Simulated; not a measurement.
# A convergence test on CsSn2Br5 (I4/mcm): k mesh of the density

Aim: see how gap, energy and time of CsSn2Br5 (I4/mcm) follow the k mesh of the density.

Method: DFT, LDA, plane waves, PAW.

## Step 1: Set-up

Symmetry: I4/mcm, No. 140, tetragonal system. Conventional cell: a = 8.483 Å, b = 8.483 Å, c = 15.280 Å, α = 90.00°, β = 90.00°, γ = 90.00°. Nearest to Cs lie 10 Br at 3.69 to 3.82 Å. Nearest to Sn lie 4 Br at 2.74 to 3.11 Å. Nearest to Br lie 4 Sn at 3.11 Å and 2 Cs at 3.82 Å. Nearest to Br lie 3 Sn at 2.74 to 3.50 Å and 2 Cs at 3.69 Å. Farther neighbours and most contacts between anions are not listed.

The cell and positions come from the Crystallography Open Database and are kept as given unless a step says otherwise. Spin-orbit coupling is left out unless a step names it. The default PAW set here is soft_2. Its files were made with PBE.

## Step 2: k mesh of the density: 2×2×2

Contents of input.yaml:

```yaml
crystal:
  lattice:
    - [-4.2415, 4.2415, 7.64]
    - [4.2415, -4.2415, 7.64]
    - [4.2415, 4.2415, -7.64]
  atoms:
    - { symbol: Cs, position: [0.75, 0.75, 0.0] }
    - { symbol: Cs, position: [0.25, 0.25, 0.0] }
    - { symbol: Sn, position: [0.8191, 0.3191, 0.1382] }
    - { symbol: Sn, position: [0.3191, 0.1809, 0.5] }
    - { symbol: Sn, position: [0.1809, 0.6809, 0.8618] }
    - { symbol: Sn, position: [0.6809, 0.8191, 0.5] }
    - { symbol: Br, position: [0.5, 0.5, 0.0] }
    - { symbol: Br, position: [0.0, 0.0, 0.0] }
    - { symbol: Br, position: [0.7886, 0.2886, 0.8204] }
    - { symbol: Br, position: [0.2886, 0.4682, 0.5] }
    - { symbol: Br, position: [0.4682, 0.9682, 0.1796] }
    - { symbol: Br, position: [0.9682, 0.7886, 0.5] }
    - { symbol: Br, position: [0.7114, 0.5318, 0.5] }
    - { symbol: Br, position: [0.2114, 0.7114, 0.1796] }
    - { symbol: Br, position: [0.0318, 0.2114, 0.5] }
    - { symbol: Br, position: [0.5318, 0.0318, 0.8204] }
kpoints:
  mp_grid: { grid: [2, 2, 2] }
  band_path:
    path:
      - [0.0, 0.0, 0.0]
      - [0.0, 0.0, 0.5]
      - [0.25, 0.25, 0.25]
      - [0.0, 0.5, 0.0]
      - [0.5, 0.5, -0.5]
      - [0.32705348, 0.67294652, -0.32705348]
      - [-0.32705348, 0.32705348, 0.32705348]
      - [-0.15410695, 0.15410695, 0.5]
      - [0.5, 0.5, -0.22328556]
      - [0.5, 0.5, -0.465410695]
    npoints: 1
hamiltonian:
  xc: lda
scf:
  occupations: { method: fixed }
  n_extra_bands: 9
output:
  eigenvalues: true
```

On the command line:

```sh
$ dft run input.yaml --threads 3 --pin off --max-ram 92160MiB --backend cuda --events-out ev --progress --plain --runs-dir out --devices 1 --max-vram 13GiB
```

Numbers of over 12 decimals in the logs are rounded to 6 here.

What it wrote:

```text
scf.n_extra_bands = 9 over 72 filled bands (N_el = 144.0): the run solves 81 bands
GPUs: using 1 of 1 available (devices: 1).
Engine: dft, x86_64-unknown-linux-gnu
Pseudopotentials: kind: paw
Pseudopotential: Cs, paw, valence charge 9, recommended cutoff 420 eV (normal), Cs.paw
Pseudopotential: Sn, paw, valence charge 14, recommended cutoff 420 eV (normal), Sn.paw
Pseudopotential: Br, paw, valence charge 7, recommended cutoff 420 eV (normal), Br.paw
Functional definition: SPW92
  exchange = slater_x
  correlation = pw_c
concurrent solve slots: 2 of 3 are kept, ahead of what memory takes: no pass of the eigensolver takes more rounds on 2
device memory: the entry about to start is reckoned to put 5.0 GiB on a device that reports 22.7 GiB free (of which the cap on the GPU budget leaves the run 13.0 GiB)
GPU FFT provider: cuFFT
GPU libraries: cuBLAS 13.8.2, cuFFT 12.4.0, cuSOLVER 12.3.4
Crystal: 16 atoms, lattice volume = 549.784 Å³
Basis set: ecut = 420 eV, 10805 PW (Γ)
Bands: 81, of which v1, the nominal top of the filled ones, is band 72 counted from 1 (71 counted from 0)
Symmetry: 16 space group operations
Space group: I4/mcm (ITA 140), of the structure as read, at distance tolerance 8.2e-5 Å
k-points: 4 of 8
Non-local potential: Cs, projectors of the file, l = 0: 3, l = 1: 2, l = 2: 2, l = 3: 2
Non-local potential: Sn, projectors of the file, l = 0: 2, l = 1: 2, l = 2: 2, l = 3: 2
Non-local potential: Br, projectors of the file, l = 0: 2, l = 1: 2, l = 2: 2
PAW form: soft (Blöchl's): semilocal exchange-correlation on the pseudo side does not see the compensation charge
PAW frozen core: Cs, regenerated for the run's functional, and the local potential with it (the file was generated under x = pbe(κ = 0.804, μ = 0.219515), c = pbe(β = 0.066725))
PAW frozen core: Sn, regenerated for the run's functional, and the local potential with it (the file was generated under x = pbe(κ = 0.804, μ = 0.219515), c = pbe(β = 0.066725))
PAW frozen core: Br, regenerated for the run's functional, and the local potential with it (the file was generated under x = pbe(κ = 0.804, μ = 0.219515), c = pbe(β = 0.066725))
PAW one-centre angular grid: Cs, 194 points (default); XC on 64 Gauss nodes
PAW one-centre angular grid: Sn, 590 points (default); XC on 64 Gauss nodes
PAW one-centre angular grid: Br, 110 points (default); XC on 64 Gauss nodes
Initial density: superposition of atomic densities (neutral atoms: chi_scale 0, normalization atom), corrected by the library's trained network
Initial wavefunctions: pseudopotential atomic-orbital guess
GPU buffer pool allocated for 373248 grid points (all kernels)
GPU transforms: local potential and band sums: pruned to the plane-wave sphere, on 72×72×72
Functional: x = slater, c = lda
SCF iter   1: F=—  HF=-61482.889089 eV  |F-HF|=—  |Δ(HF+E_count)|=         —  Δρ=4.29e-3  dr2=6.39e-2  ethr=1.77e-3  ⟨swp⟩=5.8  Hψ=1151  notcnv=0  defer=26
preconditioner: auto → Resta (q_TF=auto, 2.182 Å⁻¹)  ε∞=4.4  [insulator: Δε(μ)=2.253 eV  Ē_g=8.615 eV  n_scr=88 (ndim 8)  ℏωp=15.8 eV  f_vac=0.054  ε∞_Penn≈4.4]
SCF iter   2: F=—  HF=-61482.876744 eV  |F-HF|=—  |Δ(HF+E_count)|=   1.23e-2  Δρ=2.17e-3  dr2=1.95e-2  ethr=4.44e-5  ⟨swp⟩=2.0  Hψ=660  notcnv=0  defer=28
SCF iter   3: F=—  HF=-61482.872344 eV  |F-HF|=—  |Δ(HF+E_count)|=   4.40e-3  Δρ=3.62e-4  dr2=9.16e-4  ethr=1.36e-5  ⟨swp⟩=2.2  Hψ=438  notcnv=0  defer=28
SCF iter   4: F=—  HF=-61482.872370 eV  |F-HF|=—  |Δ(HF+E_count)|=   2.60e-5  Δρ=9.96e-5  dr2=1.05e-4  ethr=6.36e-7  ⟨swp⟩=2.5  Hψ=555  notcnv=0  defer=28
SCF iter   5: F=—  HF=-61482.872287 eV  |F-HF|=—  |Δ(HF+E_count)|=   8.28e-5  Δρ=2.57e-5  dr2=7.54e-6  ethr=7.28e-8  ⟨swp⟩=2.0  Hψ=525  notcnv=0  defer=21
SCF iter   6: F=—  HF=-61482.872732 eV  |F-HF|=—  |Δ(HF+E_count)|=   4.46e-4  Δρ=8.31e-6  dr2=6.15e-7  ethr=5.24e-9  ⟨swp⟩=2.0  Hψ=586  notcnv=0  defer=16
SCF iter   7: F=-61482.872732 eV  HF=-61482.872732 eV  |F-HF|=5.71e-8  |Δ(HF+E_count)|=   3.32e-8  Δρ=2.77e-6  dr2=6.98e-8  ethr=6.94e-11  ⟨swp⟩=12.2  Hψ=1592  notcnv=0
SCF 1 converged in 7 iterations: F = -61482.872732 eV  dr2 = 6.98e-8
[...]
device memory: the entry about to start is reckoned to put 4.4 GiB on a device that reports 21.7 GiB free (of which the cap on the GPU budget leaves the run 13.0 GiB)
NSCF: frozen V_eff on 10 k-points
SCF converged after 7 iterations
Free energy (F): -61482.872732 eV
Harris-Foulkes:  -61482.872732 eV  (|F-HF|=5.71e-8)
Internal energy: -61482.872732 eV  (E = F + TS)
E sigma→0 (E₀):  -61482.872732 eV
Fermi energy:    3.229125 eV
--- Per-component energies (eV) ---
  E_band       = -915.625782
  E_kinetic    = 2362.464695
  E_local      = -8744.131585  (includes V_loc(G=0)·N_el)
  E_nonlocal   = 668.014704
  E_hartree    = 4026.795871
  E_xc         = -4474.883041
  E_vxc        = -1695.949372  (∫ρ·V_xc dr)
  E_paw        = -47375.139658  (= ΣΔE_a)
  E_vpaw       = -1559.617036  (= ΣTr[D̂ρ^β])
  E_aug_tail   = -0.000006  (compensation charges beyond the density's cutoff)
  E_ewald      = -7950.299530
  E_core_change = 4.305818  (= ΣΔE_core)
  E_smearing   = -0.000000  (= −TS)
  E_closure    = 0.000000  (closes the sum)
  Σ components = -61482.872732   (vs F -61482.872732, Δ=0.00e0)
--- Band table (eV) ---
  k-point 0: bands = [... 68 lower, 2.6340, 2.7201, 3.0024, 3.0024, 5.5336, 6.1715, 6.6748, 6.8147, ... 5 higher]
  k-point 1: bands = [... 68 lower, 2.9170, 2.9657, 3.0597, 3.2068, 5.8607, 5.8607, 6.7963, 6.8721, ... 5 higher]
  k-point 2: bands = [... 68 lower, 2.6449, 2.6449, 3.2291, 3.2291, 6.6124, 6.6124, 6.7500, 6.7500, ... 5 higher]
  k-point 3: bands = [... 68 lower, 2.7661, 2.9199, 3.0500, 3.0500, 5.5205, 5.9568, 6.2021, 6.8454, ... 5 higher]
```

Wall time 4.3 s (1 × NVIDIA H100 80GB HBM3 (shared by 6 runs) with 3 threads of AMD EPYC 7R13 (Zen 3), shared host); peak memory 1.1 GiB; 4.6 s of CPU time.

This step gave:

- gap: 2.241 eV
- valence top at: k = (0.500, 0.500, -0.223)
- conduction bottom at: M
- least direct gap: 2.470 eV

The gap is indirect, with the least direct gap 0.23 eV higher.

## Step 3: k mesh of the density: 4×4×4 (the default)

input.yaml, the sections that differ from step 2:

```yaml
kpoints:
  mp_grid: { grid: [4, 4, 4] }
  band_path:
    path:
      - [[0.0, 0.0, 0.0], [0.0, 0.0, 0.5], [0.25, 0.25, 0.25], [0.0, 0.5, 0.0], [0.0, 0.0, 0.0], [0.5, 0.5, -0.5], [0.32705348, 0.67294652, -0.32705348]]
      - [[-0.32705348, 0.32705348, 0.32705348], [0.0, 0.0, 0.0]]
      - [[0.0, 0.0, 0.5], [-0.15410695, 0.15410695, 0.5]]
      - [[0.5, 0.5, -0.15410695], [0.5, 0.5, -0.5]]
    npoints: 10
scf:
  occupations: { method: fermi_dirac, width: 0.02 }
  n_extra_bands: 9
output:
  eigenvalues: true
  write_density: true
  write_potential: true
  elf: true
  volumetric_format: npy
# crystal, hamiltonian: as in step 2
```

What it wrote:

```text
[...]
GPUs: using 1 of 1 available (devices: 1).
[...]
GPU FFT provider: cuFFT
GPU libraries: cuBLAS 13.8.2, cuFFT 12.4.0, cuSOLVER 12.3.4
Crystal: 16 atoms, lattice volume = 549.784 Å³
Basis set: ecut = 420 eV, 10805 PW (Γ)
Bands: 81, of which v1, the nominal top of the filled ones, is band 72 counted from 1 (71 counted from 0)
[... 1 set-up line as in the run before ...]
[...]
k-points: 13 of 64
[...]
--- Band table (eV; the first three rows and the last of 13) ---
  k-point 0: bands = [... 68 lower, 2.6326, 2.7206, 3.0023, 3.0023, 5.5343, 6.1721, 6.6751, 6.8148, ... 5 higher]
  k-point 1: bands = [... 68 lower, 2.6841, 2.8937, 2.9389, 3.1525, 5.8425, 6.4509, 6.7889, 6.8806, ... 5 higher]
  k-point 2: bands = [... 68 lower, 2.9174, 2.9661, 3.0595, 3.2068, 5.8613, 5.8613, 6.7964, 6.8724, ... 5 higher]
  k-point 12: bands = [... 68 lower, 2.7649, 2.9204, 3.0500, 3.0500, 5.5212, 5.9573, 6.2022, 6.8456, ... 5 higher]
[key lines of the parts left out:]
SCF converged after 8 iterations
Free energy (F): -61482.880738 eV
Fermi energy:    4.408746 eV
```

Elapsed: 12 s, on 1 × NVIDIA H100 80GB HBM3 (shared by 6 runs) with 3 threads; peak memory 1.3 GiB; 14 s of CPU time.

Numbers from this step:

```yaml
gap: 2.242 eV
valence_top_at: k = (0.500, 0.500, -0.223)
conduction_bottom_at: M
least_direct_gap: 2.471 eV
```

The gap is 2.242 eV, +0.001 eV from the run before at this level.

## Step 4: k mesh of the density: 6×6×6

input.yaml, the sections that differ from step 3:

```yaml
kpoints:
  mp_grid: { grid: [6, 6, 6] }
  band_path:
    path:
      - [0.0, 0.0, 0.0]
      - [0.0, 0.0, 0.5]
      - [0.25, 0.25, 0.25]
      - [0.0, 0.5, 0.0]
      - [0.5, 0.5, -0.5]
      - [0.32705348, 0.67294652, -0.32705348]
      - [-0.32705348, 0.32705348, 0.32705348]
      - [-0.15410695, 0.15410695, 0.5]
      - [0.5, 0.5, -0.22328556]
      - [0.5, 0.5, -0.465410695]
    npoints: 1
scf:
  occupations: { method: fixed }
  n_extra_bands: 9
output:
  eigenvalues: true
# crystal, hamiltonian: as in step 3
```

What it wrote:

```text
[...]
GPUs: using 1 of 1 available (devices: 1).
[...]
GPU FFT provider: cuFFT
GPU libraries: cuBLAS 13.8.2, cuFFT 12.4.0, cuSOLVER 12.3.4
Crystal: 16 atoms, lattice volume = 549.784 Å³
Basis set: ecut = 420 eV, 10805 PW (Γ)
Bands: 81, of which v1, the nominal top of the filled ones, is band 72 counted from 1 (71 counted from 0)
[... 1 set-up line as in the run before ...]
[...]
k-points: 30 of 216
[...]
--- Band table (eV; the first three rows and the last of 30) ---
  k-point 0: bands = [... 68 lower, 2.6326, 2.7206, 3.0024, 3.0024, 5.5344, 6.1721, 6.6751, 6.8148, ... 5 higher]
  k-point 1: bands = [... 68 lower, 2.7116, 2.7493, 2.9589, 3.0635, 5.7846, 6.4433, 6.6949, 6.7041, ... 5 higher]
  k-point 2: bands = [... 68 lower, 2.7304, 2.9275, 3.0198, 3.2031, 5.8554, 6.1782, 6.9155, 7.0246, ... 5 higher]
  k-point 29: bands = [... 68 lower, 2.7649, 2.9204, 3.0500, 3.0500, 5.5213, 5.9573, 6.2022, 6.8457, ... 5 higher]
[key lines of the parts left out:]
SCF converged after 7 iterations
Free energy (F): -61482.880750 eV
Fermi energy:    3.269450 eV
```

Wall time 9.3 s (1 × NVIDIA H100 80GB HBM3 (shared by 6 runs) with 3 threads); peak memory 1.1 GiB; 13 s of CPU time.

This step gave:

| Item | Value |
| --- | --- |
| gap | 2.242 eV |
| valence top at | k = (0.500, 0.500, -0.223) |
| conduction bottom at | M |
| least direct gap | 2.471 eV |

The gap is 2.242 eV, as in the run before at this level.

## Step 5: The series

Differences are against the last row; a negative gap means that bands overlap, and a run with a band path holds that path's time. Times are wall times on 1 × NVIDIA H100 80GB HBM3 (shared by 6 runs) with 3 threads of AMD EPYC 7R13 (Zen 3), shared host, good to a factor of about two.

```csv
k mesh of the density,gap (eV),direct gap (eV),gap error (eV),energy error (meV/atom),irreducible k,time
2×2×2,2.241,2.470,−0.001,+0.5,4,4.3 s
4×4×4,2.242,2.471,+0.000,+0.0,13,12 s
6×6×6,2.242,2.471,+0.000,+0.0,30,9.3 s
```

## Step 6: What came out

```
2×2×2 : 2.241 eV
4×4×4 : 2.242 eV
6×6×6 : 2.242 eV
```

The gap holds to 0.02 eV from 2×2×2 on, the cheapest setting tried. At 2×2×2 the gap is off by −0.001 eV and the energy by +1 meV/atom. The gap is read over the mesh and added points near the edges, so meshes differ mainly through the density and, for a hybrid, the exchange operator.

[Paths, hosts, dates, memory and timing lines, banners, echoed tables and standing remarks are left out of the program output.]

[Logs are printed without paths, hosts, clocks, repeated set-up lines and the standing remarks that a program may print on its own settings, such as how far it seeks lower states.]

[Runs of the session that timed out or met a known fault of the program may be left out.]

[Cells called generated may have been cut or substituted from an entry of the Crystallography Open Database or the Materials Project.]

[Hosts, paths, dates, database ids (printed as entryN), source tags and the programs' standing remarks are cut or masked in the printed files.]
